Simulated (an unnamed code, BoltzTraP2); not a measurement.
# Band extrema and thermoelectric coefficients of CrO3, part 3 of 5

Aim: where do the bands of CrO3 have their extrema, how heavy are electrons and holes, and what Seebeck coefficient follows?

unnamed code; DFT PBEsol, scalar-relativistic, plane waves, PAW.

So far, gap on the ground-state mesh (eV): step 2 (a first look on a coarse mesh) 1.60; step 3 (relaxing cell and atoms, k-mesh 6×6×6) 1.74; step 4 (relaxing cell and atoms, k-mesh 10×6×6, smearing width 0.02 eV) 1.62. The relaxed cell has a, b, c = 3.056, 7.209, 5.942 Å (conventional setting).

**5. Tight relaxation**

The runs that follow take small differences, which need a base closer to rest than an ordinary relaxation gives.

input.yaml

```yaml
crystal:
  lattice:
    - [3.0563778745, 0.0, 0.0]
    - [0.0, 3.6044088071, 2.9710500118]
    - [0.0, -3.6044088071, 2.9710500118]
  atoms:
    - { symbol: Cr, position: [0.0, 0.8509670883, 0.8509670883] }
    - { symbol: O, position: [0.5, -0.0027881343, -0.0027881343] }
    - { symbol: O, position: [0.0, 0.5183423155, 0.8677577305] }
    - { symbol: O, position: [0.0, 0.8677577305, 0.5183423155] }
kpoints:
  mp_grid: { grid: [10, 6, 6] }
hamiltonian:
  xc: pbesol
scf:
  occupations: { method: fixed }
output:
  forces: true
  stress: true
  eigenvalues: true
relax:
  adjacent_minimum: "off"
  f_tol: 0.001
  max_steps: 60
  cell: { stress_tol: 0.01 }
```

On the command line:

```
$ dft run input.yaml --threads 2 --pin off --max-ram 5120MiB --backend cpu --events-out ev --progress --plain --runs-dir out
```

Numbers of over 12 decimals in the logs are rounded to 6 here.

The program printed:

```text
[...]
Crystal: 4 atoms, lattice volume = 65.461 Å³
Basis set: ecut = 420 eV, 1275 PW (Γ), exchange–correlation on 48×64×64 points (8 copies of the dense FFT grid, shifted against one another)
Bands: 20, of which v1, the nominal top of the filled ones, is band 16 counted from 1 (15 counted from 0)
Symmetry: 4 space group operations
[...]
k-points: 78 of 360 (time reversal used)
[...]
--- Relaxed structure (13 steps of the walk, 12 accepted, 5 SCFs on fresh bases) ---
[...]
cell:  # Å, volume = 65.6731 Å³
    - [3.057174, 0, 0]
    - [0, 3.582198, 2.998385]
    - [0, -3.582198, 2.998385]
  atoms:
    - { symbol: Cr, position: [0, 0.850608, 0.850608] }
    - { symbol: O, position: [0.500000, -0.00460923, -0.00460923] }
    - { symbol: O, position: [0, 0.518329, 0.869951] }
    - { symbol: O, position: [0, 0.869951, 0.518329] }
[key lines of the parts left out:]
SCF converged after 7 iterations
Free energy (F): -5030.398694 eV
Fermi energy:    0.828900 eV
P = ⅓ Tr σ = 0.0009 GPa (0.009 kbar)
```

The job ended after 46 s (2 threads of Intel Xeon 6975P-C (Granite Rapids), shared host; peak memory 0.48 GiB; 90 s of CPU time).

Step by step:

```
step  energy less that of the first step (eV)  largest force component (eV/Å)  pressure (GPa)  volume (Å³)
   1                                   0.0000                          0.0025            0.01        65.46
   2                                   0.0000                          0.0013            0.01        65.47
   3                                   0.0001                          0.0014            0.00        65.49
   4                                   0.0001                          0.0008            0.00        65.48
  5*                                  -0.0001                          0.0007            0.00        65.48
   6                                   0.0000                          0.0022            0.00        65.51
   7                                   0.0001                          0.0343            0.02        65.53
   8                                   0.0001                          0.0003            0.00        65.52
   9                                   0.0002                          0.0007            0.00        65.55
 10*                                   0.0000                          0.0007            0.01        65.55
  11                                   0.0002                          0.0021           -0.01        65.61
  12                                   0.0002                          0.0012            0.01        65.61
  13                                   0.0002                          0.0000            0.00        65.62
 14*                                   0.0000                          0.0000            0.00        65.62
  15                                   0.0001                          0.0001            0.00        65.65
 16*                                   0.0000                          0.0001            0.00        65.65
  17                                   0.0001                          0.0002            0.00        65.67
 18*                                   0.0000                          0.0002            0.00        65.67
```

Relaxation steps marked * repeat the geometry before them on a plane-wave basis chosen anew for their cell, so energy and pressure can jump there. Relaxation step 7 was tried and not accepted.

The run keeps the 4 symmetry operations that it works with, so distortions that break them were not tested.

```csv
"conventional cell, symmetrised",before,after,change
a (Å),3.056,3.057,+0.0 %
b (Å),7.209,7.164,-0.6 %
c (Å),5.942,5.997,+0.9 %
volume (Å³/atom),16.37,16.42,+0.3 %
```

The atoms that moved most (Å, as changes of fractional coordinates times the final cell):

```csv
atom,dx,dy,dz,length
O2,0.000,0.000,-0.011,0.011
O4,0.000,0.008,0.007,0.010
O3,0.000,-0.008,0.007,0.010
```

This step gave:

```yaml
pressure: 8.57e-4 GPa
volume_per_atom: 16.42 Å³
gap_on_the_ground_state_mesh: 1.628 eV
direct_gap_on_the_ground_state_mesh: 2.145 eV
```

The cell grew by 0.3 % in volume. First to last step the energy falls by 0.000 eV, across changes of basis; the largest move, 0.011 Å, is that of O2.

**6. Bands over the whole zone**

Transport needs the bands over the whole zone. They are solved at fixed density on 16×12×12 points, with empty bands.

input.yaml

```yaml
crystal:
  lattice:
    - [3.0571741073, 0.0, 0.0]
    - [0.0, 3.5821982099, 2.998385368]
    - [0.0, -3.5821982099, 2.998385368]
  atoms:
    - { symbol: Cr, position: [0.0, 0.8506081624, 0.8506081624] }
    - { symbol: O, position: [0.5, -0.0046092254, -0.0046092254] }
    - { symbol: O, position: [0.0, 0.5183292181, 0.8699508449] }
    - { symbol: O, position: [0.0, 0.8699508449, 0.5183292181] }
kpoints:
  mp_grid: { grid: [10, 6, 6] }
  band_path:
    path:
      - [[0.0, 0.0, 0.0], [0.0, 0.5, -0.5], [0.0, 0.57484777, -0.42515223]]
      - [[0.0, 0.42515223, 0.42515223], [0.0, 0.0, 0.0], [0.5, 0.0, 0.0], [0.5, 0.42515223, 0.42515223]]
      - [[0.5, 0.57484777, -0.42515223], [0.5, 0.5, -0.5], [0.0, 0.5, -0.5]]
      - [[0.0, 0.0, 0.0], [0.0, 0.5, 0.0], [0.5, 0.5, 0.0], [0.5, 0.0, 0.0], [0.5, 0.5, -0.5]]
    npoints: 8
hamiltonian:
  xc: pbesol
scf:
  occupations: { method: gaussian, width: 0.01 }
  n_extra_bands: 10
output:
  eigenvalues: true
  boltztrap: { nscf_kmesh: [16, 12, 12] }
checkpoint:
  read: start.run
  write: ck
  compress: false
  write_wavefunctions: false
  write_every: 100000
```

The program printed:

```text
Warning: checkpoint.read: basis.xc_grid differs: saved 2, current 1 (points along each axis for each point of the dense box; where the key is left out runs that use forces, runs that use the stress, dielectric runs by a finite field, finite-displacement phonons, runs of phonons.displacement_patterns under a GGA or a meta-GGA, phonons by method: dfpt, dielectric runs by the response, runs on support functions, runs on [...]
[...]
Crystal: 4 atoms, lattice volume = 65.673 Å³
Basis set: ecut = 420 eV, 1275 PW (Γ)
Bands: 26, of which v1, the nominal top of the filled ones, is band 16 counted from 1 (15 counted from 0)
Symmetry: 4 space group operations
[...]
k-points: 78 of 360 (time reversal used)
[...]
SCF iter   1: F=—  HF=-5030.398792 eV  |F-HF|=—  |Δ(HF+E_count)|=         —  Δρ=1.30e-6  dr2=4.18e-10  ethr=1.32e-7  ⟨swp⟩=3.0  Hψ=14334  notcnv=0
eigensolver tolerance schedule: the retry pair's looser diagonalisation over-reported the residual by 101025.27 of it (diagonalisation noise at an unbounded share of the residual, at the tolerance the schedule requests for it); recorded, not acted on — ethr = c·dr2/N_el stays at c = 1.0e-1
[...]
SCF iter   2: F=-5030.398792 eV  HF=-5030.398792 eV  |F-HF|=5.64e-10  |Δ(HF+E_count)|=   1.04e-7  Δρ=1.53e-6  dr2=1.30e-9  ethr=1.31e-12  ⟨swp⟩=5.1  Hψ=6223  notcnv=0
SCF 1 converged in 2 iterations: F = -5030.398792 eV  dr2 = 1.30e-9
[...]
NSCF: frozen V_eff on 92 k-points
[...]
SCF converged after 2 iterations
Free energy (F): -5030.398792 eV
[...]
Internal energy: -5030.398792 eV  (E = F + TS)
E sigma→0 (E₀):  -5030.398792 eV
Fermi energy:    1.642682 eV
[...]
--- Band table (eV; the first three rows and the last of 78) ---
  k-point 0: bands = [... 12 lower, -1.3954, -1.3722, -0.1789, 0.2690, 3.5252, 3.9664, 5.7638, 5.7963, ... 6 higher]
  k-point 1: bands = [... 12 lower, -1.3874, -1.0687, -0.1502, 0.3302, 3.5387, 3.9275, 5.7413, 5.7813, ... 6 higher]
  k-point 2: bands = [... 12 lower, -1.4157, -0.6929, -0.0953, 0.4540, 3.5668, 3.8491, 5.7486, 5.7509, ... 6 higher]
  k-point 77: bands = [... 12 lower, -1.7027, -0.4781, 0.5048, 0.7340, 2.8793, 3.2238, 3.9030, 5.6549, ... 6 higher]
```

The job ended after 12 s (2 threads; peak memory 0.58 GiB).

This step gave:

```yaml
free_energy: -5030.3988 eV
```

The electronic bands at the labelled points (eV, zero at the Fermi level of the run; v1 is the highest filled band, c1 the lowest empty one):

```csv
point,v4,v3,v2,v1,c1,c2,c3,c4
Γ,-3.04,-3.02,-1.82,-1.37,1.88,2.32,4.12,4.15
halfway,-3.01,-2.21,-1.71,-1.13,1.94,2.15,4.09,4.10
Y,-2.62,-1.98,-1.60,-0.85,1.94,1.99,4.03,4.17
halfway,-2.62,-1.99,-1.60,-0.86,1.94,1.99,4.04,4.17
F0,-2.63,-2.02,-1.61,-0.88,1.96,1.98,4.04,4.17
jump to Δ0,-2.63,-2.02,-1.61,-0.88,1.96,1.98,4.04,4.17
halfway,-2.83,-2.55,-1.74,-1.18,1.92,2.18,4.08,4.11
Γ,-3.04,-3.02,-1.82,-1.37,1.88,2.32,4.12,4.15
halfway,-3.01,-2.66,-2.33,-1.38,1.77,2.06,2.86,3.86
Z,-2.83,-2.29,-1.87,-1.68,0.81,1.44,2.74,3.33
halfway,-3.05,-2.21,-1.59,-1.36,1.00,1.49,2.57,3.78
B0,-3.32,-2.13,-1.18,-0.95,1.22,1.57,2.29,4.00
jump to G0,-3.32,-2.13,-1.18,-0.95,1.22,1.57,2.29,4.00
halfway,-3.34,-2.12,-1.15,-0.92,1.23,1.58,2.27,4.01
T,-3.35,-2.12,-1.14,-0.91,1.24,1.58,2.26,4.01
halfway,-2.62,-2.24,-1.37,-0.81,1.61,2.01,2.83,4.10
Y,-2.62,-1.98,-1.60,-0.85,1.94,1.99,4.03,4.17
jump to Γ,-3.04,-3.02,-1.82,-1.37,1.88,2.32,4.12,4.15
halfway,-3.04,-2.50,-1.76,-1.25,1.91,2.25,4.10,4.12
S,-3.07,-2.20,-1.71,-1.13,1.94,2.17,4.09,4.12
halfway,-2.89,-2.60,-1.71,-1.09,1.68,2.07,2.87,3.88
R,-3.16,-2.25,-1.46,-1.29,1.00,1.52,2.50,3.52
halfway,-3.03,-2.26,-1.67,-1.47,0.93,1.48,2.63,3.51
Z,-2.83,-2.29,-1.87,-1.68,0.81,1.44,2.74,3.33
halfway,-3.25,-2.22,-1.49,-1.25,1.06,1.50,2.52,3.86
T,-3.35,-2.12,-1.14,-0.91,1.24,1.58,2.26,4.01
```

The path shows an indirect gap of 1.63 eV (valence top between T and Y, conduction bottom at Z). The least direct gap is 2.14 eV.

**7. Locating the extrema**

An extremum need not lie on a mesh point. Small steps around each candidate give slope and curvature, and a Newton step moves towards the true extremum.

input.yaml, the sections that differ from step 6:

```yaml
kpoints:
  mp_grid: { grid: [10, 6, 6] }
output:
  eigenvalues: true
  eigenstates:
    kpoints:
      - [0.25, -0.5, -0.5]
      - [0.277700889, -0.5, -0.5]
      - [0.25, -0.467541895, -0.532458105]
      - [0.25, -0.472831792, -0.472831792]
      - [0.269587487, -0.477048654, -0.522951346]
      - [0.269587487, -0.522951346, -0.477048654]
      - [0.269587487, -0.480789176, -0.480789176]
      - [0.269587487, -0.519210824, -0.519210824]
      - [0.25, -0.45783783, -0.503740522]
      - [0.25, -0.496259478, -0.54216217]
      - [0.222299111, -0.5, -0.5]
      - [0.25, -0.532458105, -0.467541895]
      - [0.25, -0.527168208, -0.527168208]
      - [0.230412513, -0.522951346, -0.477048654]
      - [0.230412513, -0.477048654, -0.522951346]
      - [0.230412513, -0.519210824, -0.519210824]
      - [0.230412513, -0.480789176, -0.480789176]
      - [0.25, -0.54216217, -0.496259478]
      - [0.25, -0.503740522, -0.45783783]
# crystal, hamiltonian, scf, checkpoint: as in step 6
```

The program printed:

```text
[...]
Crystal: 4 atoms, lattice volume = 65.673 Å³
Basis set: ecut = 420 eV, 1275 PW (Γ)
Bands: 26, of which v1, the nominal top of the filled ones, is band 16 counted from 1 (15 counted from 0)
Symmetry: 4 space group operations
[...]
k-points: 78 of 360 (time reversal used)
[...]
SCF iter   2: F=-5030.398792 eV  HF=-5030.398792 eV  |F-HF|=5.64e-10  |Δ(HF+E_count)|=   1.04e-7  Δρ=1.53e-6  dr2=1.30e-9  ethr=1.31e-12  ⟨swp⟩=5.1  Hψ=6223  notcnv=0
SCF 1 converged in 2 iterations: F = -5030.398792 eV  dr2 = 1.30e-9
[...]
SCF converged after 2 iterations
Free energy (F): -5030.398792 eV
[...]
Internal energy: -5030.398792 eV  (E = F + TS)
E sigma→0 (E₀):  -5030.398792 eV
Fermi energy:    1.642682 eV
[...]
--- Band table (eV; the first three rows and the last of 78) ---
  k-point 0: bands = [... 12 lower, -1.3954, -1.3722, -0.1789, 0.2690, 3.5252, 3.9664, 5.7638, 5.7963, ... 6 higher]
  k-point 1: bands = [... 12 lower, -1.3874, -1.0687, -0.1502, 0.3302, 3.5387, 3.9275, 5.7413, 5.7813, ... 6 higher]
  k-point 2: bands = [... 12 lower, -1.4157, -0.6929, -0.0953, 0.4540, 3.5668, 3.8491, 5.7486, 5.7509, ... 6 higher]
  k-point 77: bands = [... 12 lower, -1.7027, -0.4781, 0.5048, 0.7340, 2.8793, 3.2238, 3.9030, 5.6549, ... 6 higher]
```

Elapsed: 2.6 s, on 2 threads; peak memory 0.47 GiB; 5 s of CPU time.

**8. Locating the extrema**

input.yaml, the sections that differ from step 7:

```yaml
output:
  eigenvalues: true
  eigenstates:
    kpoints:
      - [0.226602292, -0.5, -0.5]
      - [0.235835922, -0.5, -0.5]
      - [0.226602292, -0.489180632, -0.510819368]
      - [0.226602292, -0.490943931, -0.490943931]
      - [0.233131454, -0.492349551, -0.507650449]
      - [0.233131454, -0.507650449, -0.492349551]
      - [0.233131454, -0.493596392, -0.493596392]
      - [0.233131454, -0.506403608, -0.506403608]
      - [0.226602292, -0.485945943, -0.501246841]
      - [0.226602292, -0.498753159, -0.514054057]
      - [0.217368662, -0.5, -0.5]
      - [0.226602292, -0.510819368, -0.489180632]
      - [0.226602292, -0.509056069, -0.509056069]
      - [0.22007313, -0.507650449, -0.492349551]
      - [0.22007313, -0.492349551, -0.507650449]
      - [0.22007313, -0.506403608, -0.506403608]
      - [0.22007313, -0.493596392, -0.493596392]
      - [0.226602292, -0.514054057, -0.498753159]
      - [0.226602292, -0.501246841, -0.485945943]
# crystal, kpoints, hamiltonian, scf, checkpoint: as in step 7
```

The program printed:

```text
[...]
Crystal: 4 atoms, lattice volume = 65.673 Å³
Basis set: ecut = 420 eV, 1275 PW (Γ)
Bands: 26, of which v1, the nominal top of the filled ones, is band 16 counted from 1 (15 counted from 0)
Symmetry: 4 space group operations
[...]
k-points: 78 of 360 (time reversal used)
[...]
--- Band table (eV; the first three rows and the last of 78) ---
  k-point 0: bands = [... 12 lower, -1.3954, -1.3722, -0.1789, 0.2690, 3.5252, 3.9664, 5.7638, 5.7963, ... 6 higher]
  k-point 1: bands = [... 12 lower, -1.3874, -1.0687, -0.1502, 0.3302, 3.5387, 3.9275, 5.7413, 5.7813, ... 6 higher]
  k-point 2: bands = [... 12 lower, -1.4157, -0.6929, -0.0953, 0.4540, 3.5668, 3.8491, 5.7486, 5.7509, ... 6 higher]
  k-point 77: bands = [... 12 lower, -1.7027, -0.4781, 0.5048, 0.7340, 2.8793, 3.2238, 3.9030, 5.6549, ... 6 higher]
[key lines of the parts left out:]
SCF converged after 2 iterations
Free energy (F): -5030.398792 eV
Fermi energy:    1.642682 eV
```

Elapsed: 2.7 s, on 2 threads; peak memory 0.46 GiB; 5.2 s of CPU time.

**9. Effective masses**

The curvature is taken from levels at small steps around each extremum, in 13 directions and at two step lengths.

input.yaml, the sections that differ from step 8:

```yaml
output:
  eigenvalues: true
  eigenstates:
    kpoints:
      - [-0.5, 0.0, 0.0]
      - [-0.496107485, 0.0, 0.0]
      - [-0.5, 0.004560996, -0.004560996]
      - [-0.5, 0.003817663, 0.003817663]
      - [-0.497247576, 0.003225111, -0.003225111]
      - [-0.497247576, -0.003225111, 0.003225111]
      - [-0.497247576, 0.002699495, 0.002699495]
      - [-0.497247576, -0.002699495, -0.002699495]
      [... 98 more points cut here ...]
# crystal, kpoints, hamiltonian, scf, checkpoint: as in step 8
```

The program printed:

```text
[...]
Crystal: 4 atoms, lattice volume = 65.673 Å³
Basis set: ecut = 420 eV, 1275 PW (Γ)
Bands: 26, of which v1, the nominal top of the filled ones, is band 16 counted from 1 (15 counted from 0)
Symmetry: 4 space group operations
[...]
k-points: 78 of 360 (time reversal used)
[...]
SCF iter   2: F=-5030.398792 eV  HF=-5030.398792 eV  |F-HF|=5.64e-10  |Δ(HF+E_count)|=   1.04e-7  Δρ=1.53e-6  dr2=1.30e-9  ethr=1.31e-12  ⟨swp⟩=5.1  Hψ=6223  notcnv=0
SCF 1 converged in 2 iterations: F = -5030.398792 eV  dr2 = 1.30e-9
[...]
SCF converged after 2 iterations
Free energy (F): -5030.398792 eV
[...]
Internal energy: -5030.398792 eV  (E = F + TS)
E sigma→0 (E₀):  -5030.398792 eV
Fermi energy:    1.642682 eV
[...]
--- Band table (eV; the first three rows and the last of 78) ---
  k-point 0: bands = [... 12 lower, -1.3954, -1.3722, -0.1789, 0.2690, 3.5252, 3.9664, 5.7638, 5.7963, ... 6 higher]
  k-point 1: bands = [... 12 lower, -1.3874, -1.0687, -0.1502, 0.3302, 3.5387, 3.9275, 5.7413, 5.7813, ... 6 higher]
  k-point 2: bands = [... 12 lower, -1.4157, -0.6929, -0.0953, 0.4540, 3.5668, 3.8491, 5.7486, 5.7509, ... 6 higher]
  k-point 77: bands = [... 12 lower, -1.7027, -0.4781, 0.5048, 0.7340, 2.8793, 3.2238, 3.9030, 5.6549, ... 6 higher]
```

Run time: 4.7 s. Hardware: 2 threads; peak memory 0.44 GiB; 9.2 s of CPU time.

Numbers from this step:

| Property | Result |
| --- | --- |
| gap | 1.626 eV |
| least direct gap at the extrema | 2.484 eV |

Principal masses from central differences at 0.008 and 0.03 1/Å; none where several bands meet, where no mass tensor could be fitted or where the gap at the point is too small for a parabola. Band extrema:

| band | point | k1 | k2 | k3 | valleys in the zone | degeneracy | E - E_VBM (eV) | direct gap there (eV) | m1 (m_e) | m2 (m_e) | m3 (m_e) | DOS mass of one valley (m_e) | conductivity mass (m_e) | non-parabolicity (1/eV) |
| --- | --- | --- | --- | --- | --- | --- | --- | --- | --- | --- | --- | --- | --- | --- |
| conduction | Z | -0.5 | 0 | 0 | 1 | 1 | 1.626 | 2.494 | 0.581 | 2.2 | 3.11 | 1.58 | 1.2 | - |
| valence | (0.22,-0.5,0.5) | 0.2247 | -0.5 | -0.5 | 2 | 1 | 0 | 2.484 | 1.73 | 2.72 | 5.47 | 2.95 | 2.66 | - |

Cartesian directions of the cell. Directional masses, by row:

```csv
band,point,branch from the edge,offset from the edge (eV),m along 100 (m_e),m along 010 (m_e),m along 001 (m_e),m along 110 (m_e),m along 101 (m_e),m along 011 (m_e),m along 111 (m_e)
conduction,Z,1,0,0.581,2.2,3.17,0.922,0.978,2.56,1.2
valence,"(0.22,-0.5,0.5)",1,0,5.22,1.64,2.59,2.66,3.53,2.18,2.73
```

The refined gap is 1.626 eV, within a few meV of the value on the ground-state mesh.

(Part 3 of 5 ends here.)

[Launcher and loader lines and one remark on files are left out of these logs.]

[Logs are printed without paths, hosts, clocks, repeated set-up lines and the standing remarks that a program may print on its own settings, such as how far it seeks lower states.]

[Hosts, paths, dates, database ids (printed as entryN), source tags and the programs' standing remarks are cut or masked in the printed files.]
